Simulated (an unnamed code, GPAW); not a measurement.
## MoS2: accuracy in an optics calculation

Numerical settings are varied one series at a time, to find where the response of MoS2 stops changing. The cell is first relaxed with the unnamed code.

Method: DFT, PBE, plane-wave PAW (GPAW data sets), scalar-relativistic, RPA, optical limit, in GPAW 26.7.0.

Report form: the programs' logs are mostly left out.

**1. Starting point**

The cell holds 3 atoms: 1 Mo and 2 S. Its edges and angles: a = 3.160 Å, b = 3.160 Å, c = 29.962 Å, α = 90.0°, β = 90.0°, γ = 60.0°. It derives from MoS2. One layer cut from layered MoS2. Vacuum lies along c. The height across the vacuum is the one that the program set for its solve, not the one typed.

Structure file:

```cif
data_structure
_symmetry_space_group_name_H-M 'P 1'
_symmetry_Int_Tables_number 1
_cell_length_a 3.1600
_cell_length_b 3.1600
_cell_length_c 29.9623
_cell_angle_alpha 90.000
_cell_angle_beta 90.000
_cell_angle_gamma 60.000
_cell_volume 259.11
loop_
_atom_site_label
_atom_site_type_symbol
_atom_site_fract_x
_atom_site_fract_y
_atom_site_fract_z
_atom_site_occupancy
Mo1 Mo 0.66667 0.66667 0.31852 1
S2 S 0.00000 0.00000 0.26700 1
S3 S 0.00000 0.00000 0.36984 1
```

**2. Relaxation**

Spectra hang on bond lengths, so the cell is first brought to its minimum.

input.yaml reads:

```yaml
crystal:
  lattice:
    - [3.1600000023, 0.0, 0.0]
    - [1.5800000012, 2.736640278, 0.0]
    - [0.0, 0.0, 19.08115]
  atoms:
    - { symbol: Mo, position: [0.6666666667, 0.6666666667, 0.50016115] }
    - { symbol: S, position: [0.0, 0.0, 0.41926194] }
    - { symbol: S, position: [0.0, 0.0, 0.58073806] }
  periodic: [true, true, false]
kpoints:
  mp_grid: { grid: [9, 9, 1] }
scf:
  occupations: { method: fermi_dirac, width: 0.05 }
hamiltonian:
  xc: pbe
output:
  forces: true
  stress: true
relax:
  f_tol: 0.02
  max_steps: 50
  cell: {}
```

Launch:

```bash
> dft run input.yaml --threads 1 --pin off --max-ram 5120MiB --backend cpu --events-out ev --progress --plain --runs-dir out
```

It took 27 s on 1 thread of Arm Neoverse V1, shared host; peak memory 0.41 GiB.

The relaxation ends with a largest force component of 0.0011 eV/Å.

**3. Ground state**

First the ground state: is it a metal or has it a gap?

The cell differs from the one that the last finished run ended in (c 29.962 → 19.081 Å).

gs.py reads:

```python
from ase import Atoms
from ase.dft.bandgap import bandgap
from gpaw import GPAW, PW, FermiDirac

atoms = Atoms(['Mo', 'S', 'S'],
              cell=[[3.184726186762, 0.000000000000, 0.000000000000],
                    [1.592363093381, 2.758053781833, 0.000000000000],
                    [0.000000000000, 0.000000000000, 19.081150000000]],
              scaled_positions=[[0.666666666667, 0.666666666667, 0.500000000000],
                                [1.000000000000, 1.000000000000, 0.418100767300],
                                [1.000000000000, 1.000000000000, 0.581899232700]],
              pbc=[True, True, False])
atoms.calc = GPAW(mode=PW(500), xc='PBE', kpts={'size': (9, 9, 1), 'gamma': True},
                  occupations=FermiDirac(0.05), maxiter=150, txt='gs.txt')
print('energy (eV)', atoms.get_potential_energy())
print('Fermi level (eV)', atoms.calc.get_fermi_level())
print('valence electrons', atoms.calc.get_number_of_electrons())
print('gap (eV)', bandgap(atoms.calc, output=None)[0])
print('direct gap (eV)', bandgap(atoms.calc, direct=True, output=None)[0])
atoms.calc.write('gs.gpw')
```

Launch:

```bash
> OMP_NUM_THREADS=1 python gs.py
```

There is a gap, 1.64 eV on this mesh (points off the mesh can give less), so no carriers' term is needed.

**4. Bands for the response**

At the fixed density, many empty bands are solved on the mesh of the response, since the spectrum sums over them.

nscf.py reads:

```python
from ase.dft.bandgap import bandgap
from gpaw import GPAW, FermiDirac

calc = GPAW('gs.gpw').fixed_density(kpts={'size': (21, 21, 1), 'gamma': True}, nbands=58, convergence={'bands': 52},
                                    occupations=FermiDirac(0.001), txt='nscf.txt')
print('gap (eV)', bandgap(calc, output=None)[0])
print('direct gap (eV)', bandgap(calc, direct=True, output=None)[0])
print('top band over the Fermi level (eV)', min(calc.get_eigenvalues(kpt=k)[51] for k in range(len(calc.get_ibz_k_points()))) - calc.get_fermi_level())
calc.write('full.gpw', mode='all')
```

Launch:

```bash
> OMP_NUM_THREADS=1 python nscf.py
```

**5. Dielectric function, RPA**

Transitions between filled and empty bands, summed over the zone, give the optical response, so mesh, band count and broadening shape it.

The induced potential is part of this response.

df.py reads:

```python
from gpaw.response.df import DielectricFunction

df = DielectricFunction('full.gpw', frequencies={'type': 'nonlinear', 'domega0': 0.03, 'omega2': 8},
                        ecut=60,
                        eta=0.15,
                        nbands=52,
                        truncation='2D',
                        txt='df.txt')
for direction in ['x']:
    df.get_polarizability(xc='RPA', direction=direction, filename=f'df_{direction}.csv')
```

Launch:

```bash
> OMP_NUM_THREADS=1 python df.py
```

Values under the direct gap are tails of Lorentzian lines. Table of absorbance of the free sheet, E ∥ x by photon energy; read off at these points:

| photon energy (eV) | absorbance of the free sheet, E ∥ x (%) |
| --- | --- |
| 0.00 | 0 |
| 0.50 | 0.0292 |
| 1.00 | 0.153 |
| 1.50 | 0.775 |
| 2.00 | 3.15 |
| 2.50 | 8.27 |
| 2.94 | 19.1 |
| 3.00 | 18.7 |
| 3.50 | 14.5 |
| 4.00 | 13.4 |
| 4.24 | 15.3 |
| 4.50 | 13.9 |
| 5.00 | 13.1 |
| 5.50 | 10.9 |
| 6.00 | 12.3 |
| 6.23 | 13.1 |
| 6.50 | 10.4 |
| 7.00 | 8.43 |
| 7.50 | 8.01 |
| 8.00 | 5.40 |
| 8.50 | 4.93 |
| 9.00 | 7.03 |
| 9.50 | 7.55 |
| 10.00 | 8.73 |
| 10.50 | 12.0 |
| 10.74 | 12.5 |
| 11.00 | 12.1 |
| 11.50 | 10.1 |
| 12.00 | 10.4 |
| 12.50 | 8.55 |
| 13.00 | 7.92 |
| 13.50 | 8.02 |
| 14.00 | 7.29 |
| 14.50 | 6.91 |

**6. K-mesh of the sum at mesh points**

A plain sum over mesh points converges slowly, because sharp features of the joint density of states are sampled at few places.

df.py is that of step 5.

Each run of this series follows a band step on its own mesh, and only the first axis is run.

| k-mesh of the sum at mesh points | static polarisability along x (Å) | against the last (%) | curve against the last (%) |
| --- | --- | --- | --- |
| 9×9×1 | 6.139 | +0.54 | 9.7 |
| 12×12×1 | 6.111 | +0.07 | 5.7 |
| 15×15×1 | 6.107 | +0.01 | 2.9 |
| 21×21×1 | 6.106 | +0.00 | 0.0 |

The curve's departure is the area between Im ε of a run and of the last, over the area under the last, as far as both reach.

The absorbance of the free sheet has structure finer than the step of the table below, so its rows give means over 0.5 eV, whole bins alone (the curve runs from 0 to 15.0 eV). Peaks (eV: height): 9×9×1 2.94: 19.7, 4.33: 16.8, 5.03: 16.0, 6.18: 13.9, 10.45: 14.0; 15×15×1 2.94: 19.1, 6.18: 13.0, 10.81: 12.9; 21×21×1 2.94: 19.1, 6.23: 13.1, 10.74: 12.5.

The runs together. Table of absorbance of the free sheet by photon energy; means over each step:

| photon energy (eV) | 9×9×1 (%) | 15×15×1 (%) | 21×21×1 (%) |
| --- | --- | --- | --- |
| 0.5 | 0.0343 | 0.0327 | 0.0327 |
| 1.0 | 0.186 | 0.167 | 0.166 |
| 1.5 | 1.33 | 0.946 | 0.961 |
| 2.0 | 2.56 | 3.36 | 3.36 |
| 2.5 | 9.37 | 8.95 | 8.93 |
| 3.0 | 17.6 | 17.3 | 17.3 |
| 3.5 | 13.3 | 14.4 | 14.4 |
| 4.0 | 15.0 | 14.2 | 14.3 |
| 4.5 | 13.9 | 14.4 | 14.2 |
| 5.0 | 13.6 | 12.6 | 12.6 |
| 5.5 | 9.45 | 10.9 | 11.1 |
| 6.0 | 13.3 | 12.4 | 12.3 |
| 6.5 | 10.6 | 10.7 | 10.7 |
| 7.0 | 8.22 | 8.50 | 8.37 |
| 7.5 | 7.97 | 7.70 | 7.87 |
| 8.0 | 5.68 | 5.76 | 5.66 |
| 8.5 | 4.87 | 5.13 | 5.19 |
| 9.0 | 7.66 | 7.10 | 7.04 |
| 9.5 | 7.07 | 7.82 | 7.74 |
| 10.0 | 8.87 | 8.94 | 9.02 |
| 10.5 | 12.6 | 11.8 | 11.9 |
| 11.0 | 11.4 | 12.1 | 12.1 |
| 11.5 | 10.2 | 10.3 | 10.2 |
| 12.0 | 10.6 | 9.84 | 10.0 |
| 12.5 | 8.61 | 8.88 | 8.71 |
| 13.0 | 7.52 | 7.96 | 8.07 |
| 13.5 | 8.35 | 8.00 | 8.03 |
| 14.0 | 7.00 | 7.49 | 7.26 |
| 14.5 | 7.05 | 6.44 | 6.68 |

Even the cheapest run, 9×9×1, lies within 1 % of the last. The whole curve is within 5 % from 15×15×1 on.

**7. Number of bands**

Each empty band adds transitions at higher energy and a little to the static response.

df.py: that of step 6 with these lines changed.

```diff
@@ -5,3 +5,3 @@
                         eta=0.15,
-                        nbands=52,
+                        nbands=16,
                         truncation='2D',
```

The other runs of the series differ from it in this setting alone.

| number of bands | static polarisability along x (Å) | against the last (%) | main peak (eV) |
| --- | --- | --- | --- |
| 16 bands | 5.162 | -15.46 | 2.96 |
| 19 bands | 5.629 | -7.82 | 2.96 |
| 25 bands | 5.997 | -1.79 | 2.95 |
| 36 bands | 6.085 | -0.35 | 2.95 |
| 52 bands | 6.106 | +0.00 | 2.94 |

The runs together. Table of absorbance of the free sheet by photon energy; read off at these points:

| photon energy (eV) | 16 bands (%) | 25 bands (%) | 52 bands (%) |
| --- | --- | --- | --- |
| 0.00 | 0 | 0 | 0 |
| 0.20 | 0.00420 | 0.00436 | 0.00440 |
| 0.40 | 0.0173 | 0.0180 | 0.0181 |
| 0.60 | 0.0415 | 0.0431 | 0.0435 |
| 0.80 | 0.0812 | 0.0842 | 0.0851 |
| 1.00 | 0.146 | 0.151 | 0.153 |
| 1.20 | 0.259 | 0.268 | 0.271 |
| 1.40 | 0.495 | 0.512 | 0.519 |
| 1.60 | 1.16 | 1.21 | 1.23 |
| 1.80 | 2.51 | 2.60 | 2.64 |
| 2.00 | 3.01 | 3.10 | 3.15 |
| 2.20 | 4.16 | 4.29 | 4.36 |
| 2.40 | 5.78 | 5.93 | 6.04 |
| 2.60 | 10.8 | 11.0 | 11.2 |
| 2.80 | 16.4 | 16.6 | 16.8 |
| 2.94 | 19.1 | 19.0 | 19.1 |
| 3.00 | 18.8 | 18.7 | 18.7 |
| 3.20 | 15.5 | 15.4 | 15.3 |
| 3.40 | 14.6 | 14.5 | 14.5 |
| 3.60 | 14.3 | 14.2 | 14.2 |
| 3.80 | 14.6 | 14.6 | 14.6 |
| 4.00 | 13.0 | 13.4 | 13.4 |
| 4.20 | 14.3 | 15.3 | 15.3 |
| 4.40 | 13.4 | 14.5 | 14.5 |
| 4.60 | 12.8 | 14.1 | 14.1 |
| 4.80 | 11.3 | 12.5 | 12.5 |
| 5.00 | 11.9 | 13.1 | 13.1 |
| 5.20 | 10.7 | 11.9 | 11.9 |
| 5.40 | 9.81 | 11.1 | 11.0 |
| 5.60 | 9.39 | 10.9 | 10.9 |
| 5.80 | 10.2 | 11.7 | 11.7 |

From 36 bands on, the result stays within 1 % of the last run.

**8. Local-field cutoff**

This series holds local fields. The dielectric matrix grows with this cutoff, and its cost grows faster.

df.py: that of step 7 with these lines changed.

```diff
@@ -3,5 +3,5 @@
 df = DielectricFunction('full.gpw', frequencies={'type': 'nonlinear', 'domega0': 0.03, 'omega2': 8},
-                        ecut=60,
+                        ecut=10,
                         eta=0.15,
-                        nbands=16,
+                        nbands=52,
                         truncation='2D',
```

The other runs of the series differ from it in this setting alone.

| local-field cutoff | static polarisability along x (Å) | against the last (%) | main peak (eV) | curve against the last (%) |
| --- | --- | --- | --- | --- |
| 10 eV | 6.562 | +10.52 | 2.83 | 17.7 |
| 20 eV | 6.501 | +9.49 | 2.83 | 14.7 |
| 40 eV | 6.147 | +3.53 | 2.92 | 6.7 |
| 60 eV | 6.106 | +2.84 | 2.94 | 4.6 |
| 100 eV | 5.938 | +0.00 | 3.00 | 0.0 |

The runs together. Absorbance of the free sheet against photon energy; read off at these points:

| photon energy (eV) | 10 eV (%) | 40 eV (%) | 100 eV (%) |
| --- | --- | --- | --- |
| 0.00 | 0 | 0 | 0 |
| 0.50 | 0.0331 | 0.0297 | 0.0278 |
| 1.00 | 0.177 | 0.156 | 0.145 |
| 1.50 | 0.940 | 0.799 | 0.731 |
| 2.00 | 3.86 | 3.26 | 2.96 |
| 2.50 | 11.1 | 8.75 | 7.41 |
| 2.82 | 18.9 | 17.8 | 16.0 |
| 2.90 | 18.3 | 18.8 | 18.1 |
| 3.00 | 15.9 | 18.1 | 19.2 |
| 3.50 | 14.0 | 14.4 | 14.5 |
| 4.00 | 13.4 | 13.5 | 12.8 |
| 4.24 | 15.6 | 15.4 | 14.7 |
| 4.50 | 14.5 | 14.1 | 13.4 |
| 5.00 | 14.6 | 13.4 | 12.4 |
| 5.50 | 12.4 | 11.2 | 10.6 |
| 6.00 | 13.4 | 12.3 | 12.0 |
| 6.50 | 10.2 | 10.3 | 10.7 |
| 7.00 | 8.68 | 8.41 | 8.65 |
| 7.50 | 8.17 | 7.88 | 8.40 |
| 8.00 | 5.29 | 5.21 | 5.79 |
| 8.50 | 4.98 | 4.85 | 5.06 |
| 9.00 | 7.57 | 7.01 | 7.10 |
| 9.50 | 8.69 | 7.47 | 7.66 |
| 10.00 | 11.1 | 8.61 | 8.82 |
| 10.50 | 15.4 | 11.7 | 12.1 |
| 10.66 | 16.0 | 12.1 | 12.5 |
| 10.74 | 16.0 | 12.2 | 12.6 |
| 11.00 | 14.8 | 12.0 | 12.2 |
| 11.50 | 12.0 | 10.1 | 10.2 |
| 12.00 | 12.8 | 10.4 | 10.4 |
| 12.50 | 10.6 | 8.58 | 8.64 |
| 13.00 | 9.36 | 7.92 | 7.98 |
| 13.50 | 9.80 | 7.96 | 8.18 |
| 14.00 | 8.54 | 7.35 | 7.40 |
| 14.50 | 8.11 | 6.97 | 6.96 |

The last two runs still differ by 2.8 %, so the local-field cutoff isn't converged to 1 % within this series. The whole curve is within 5 % from 60 eV on.

**9. What came out**

| Quantity | Value |
| --- | --- |
| k-mesh of the sum at mesh points | 9×9×1 (6.139 Å) |
| number of bands | 36 bands (6.085 Å) |
| local-field cutoff | not converged (5.938 Å) |

What this shows: Settings that hold the static response within 1 %: number of bands: 36 bands; k-mesh of the sum at mesh points: 9×9×1. Not converged here: local-field cutoff. The static response is most sensitive to the number of bands, where the cheapest run is off by 15.5 %. For the whole curve within 5 %: k-mesh of the sum at mesh points: 15×15×1; local-field cutoff: 60 eV. Converging each setting alone doesn't prove that they hold together. Convergence concerns the numerics only. Excitons and phonon-assisted transitions are missing; PBE gaps are as a rule too small, which pulls the onset down and the polarisability up. The sum runs over mesh points, so small or evenly spaced maxima can still be ripples of the mesh. GPAW gives the polarisability directly, with the Coulomb interaction cut off across the sheet. In this version of GPAW the matrix elements of the optical limit are incomplete, which can lower ε − 1 by up to a tenth where first-row anions or d states rule, and shift it by more in d metals. Besides steps told in other documents, this task had 1 step that the program refused or didn't finish; those not told in a step above aren't shown.

[Machine, clock and banner lines and Python warnings are left out of the logs.]

[Logs are printed without paths, hosts, clocks, repeated set-up lines and the standing remarks that a program may print on its own settings, such as how far it seeks lower states.]

[Hosts, paths, dates, database ids (printed as entryN), source tags and the programs' standing remarks are cut or masked in the printed files.]
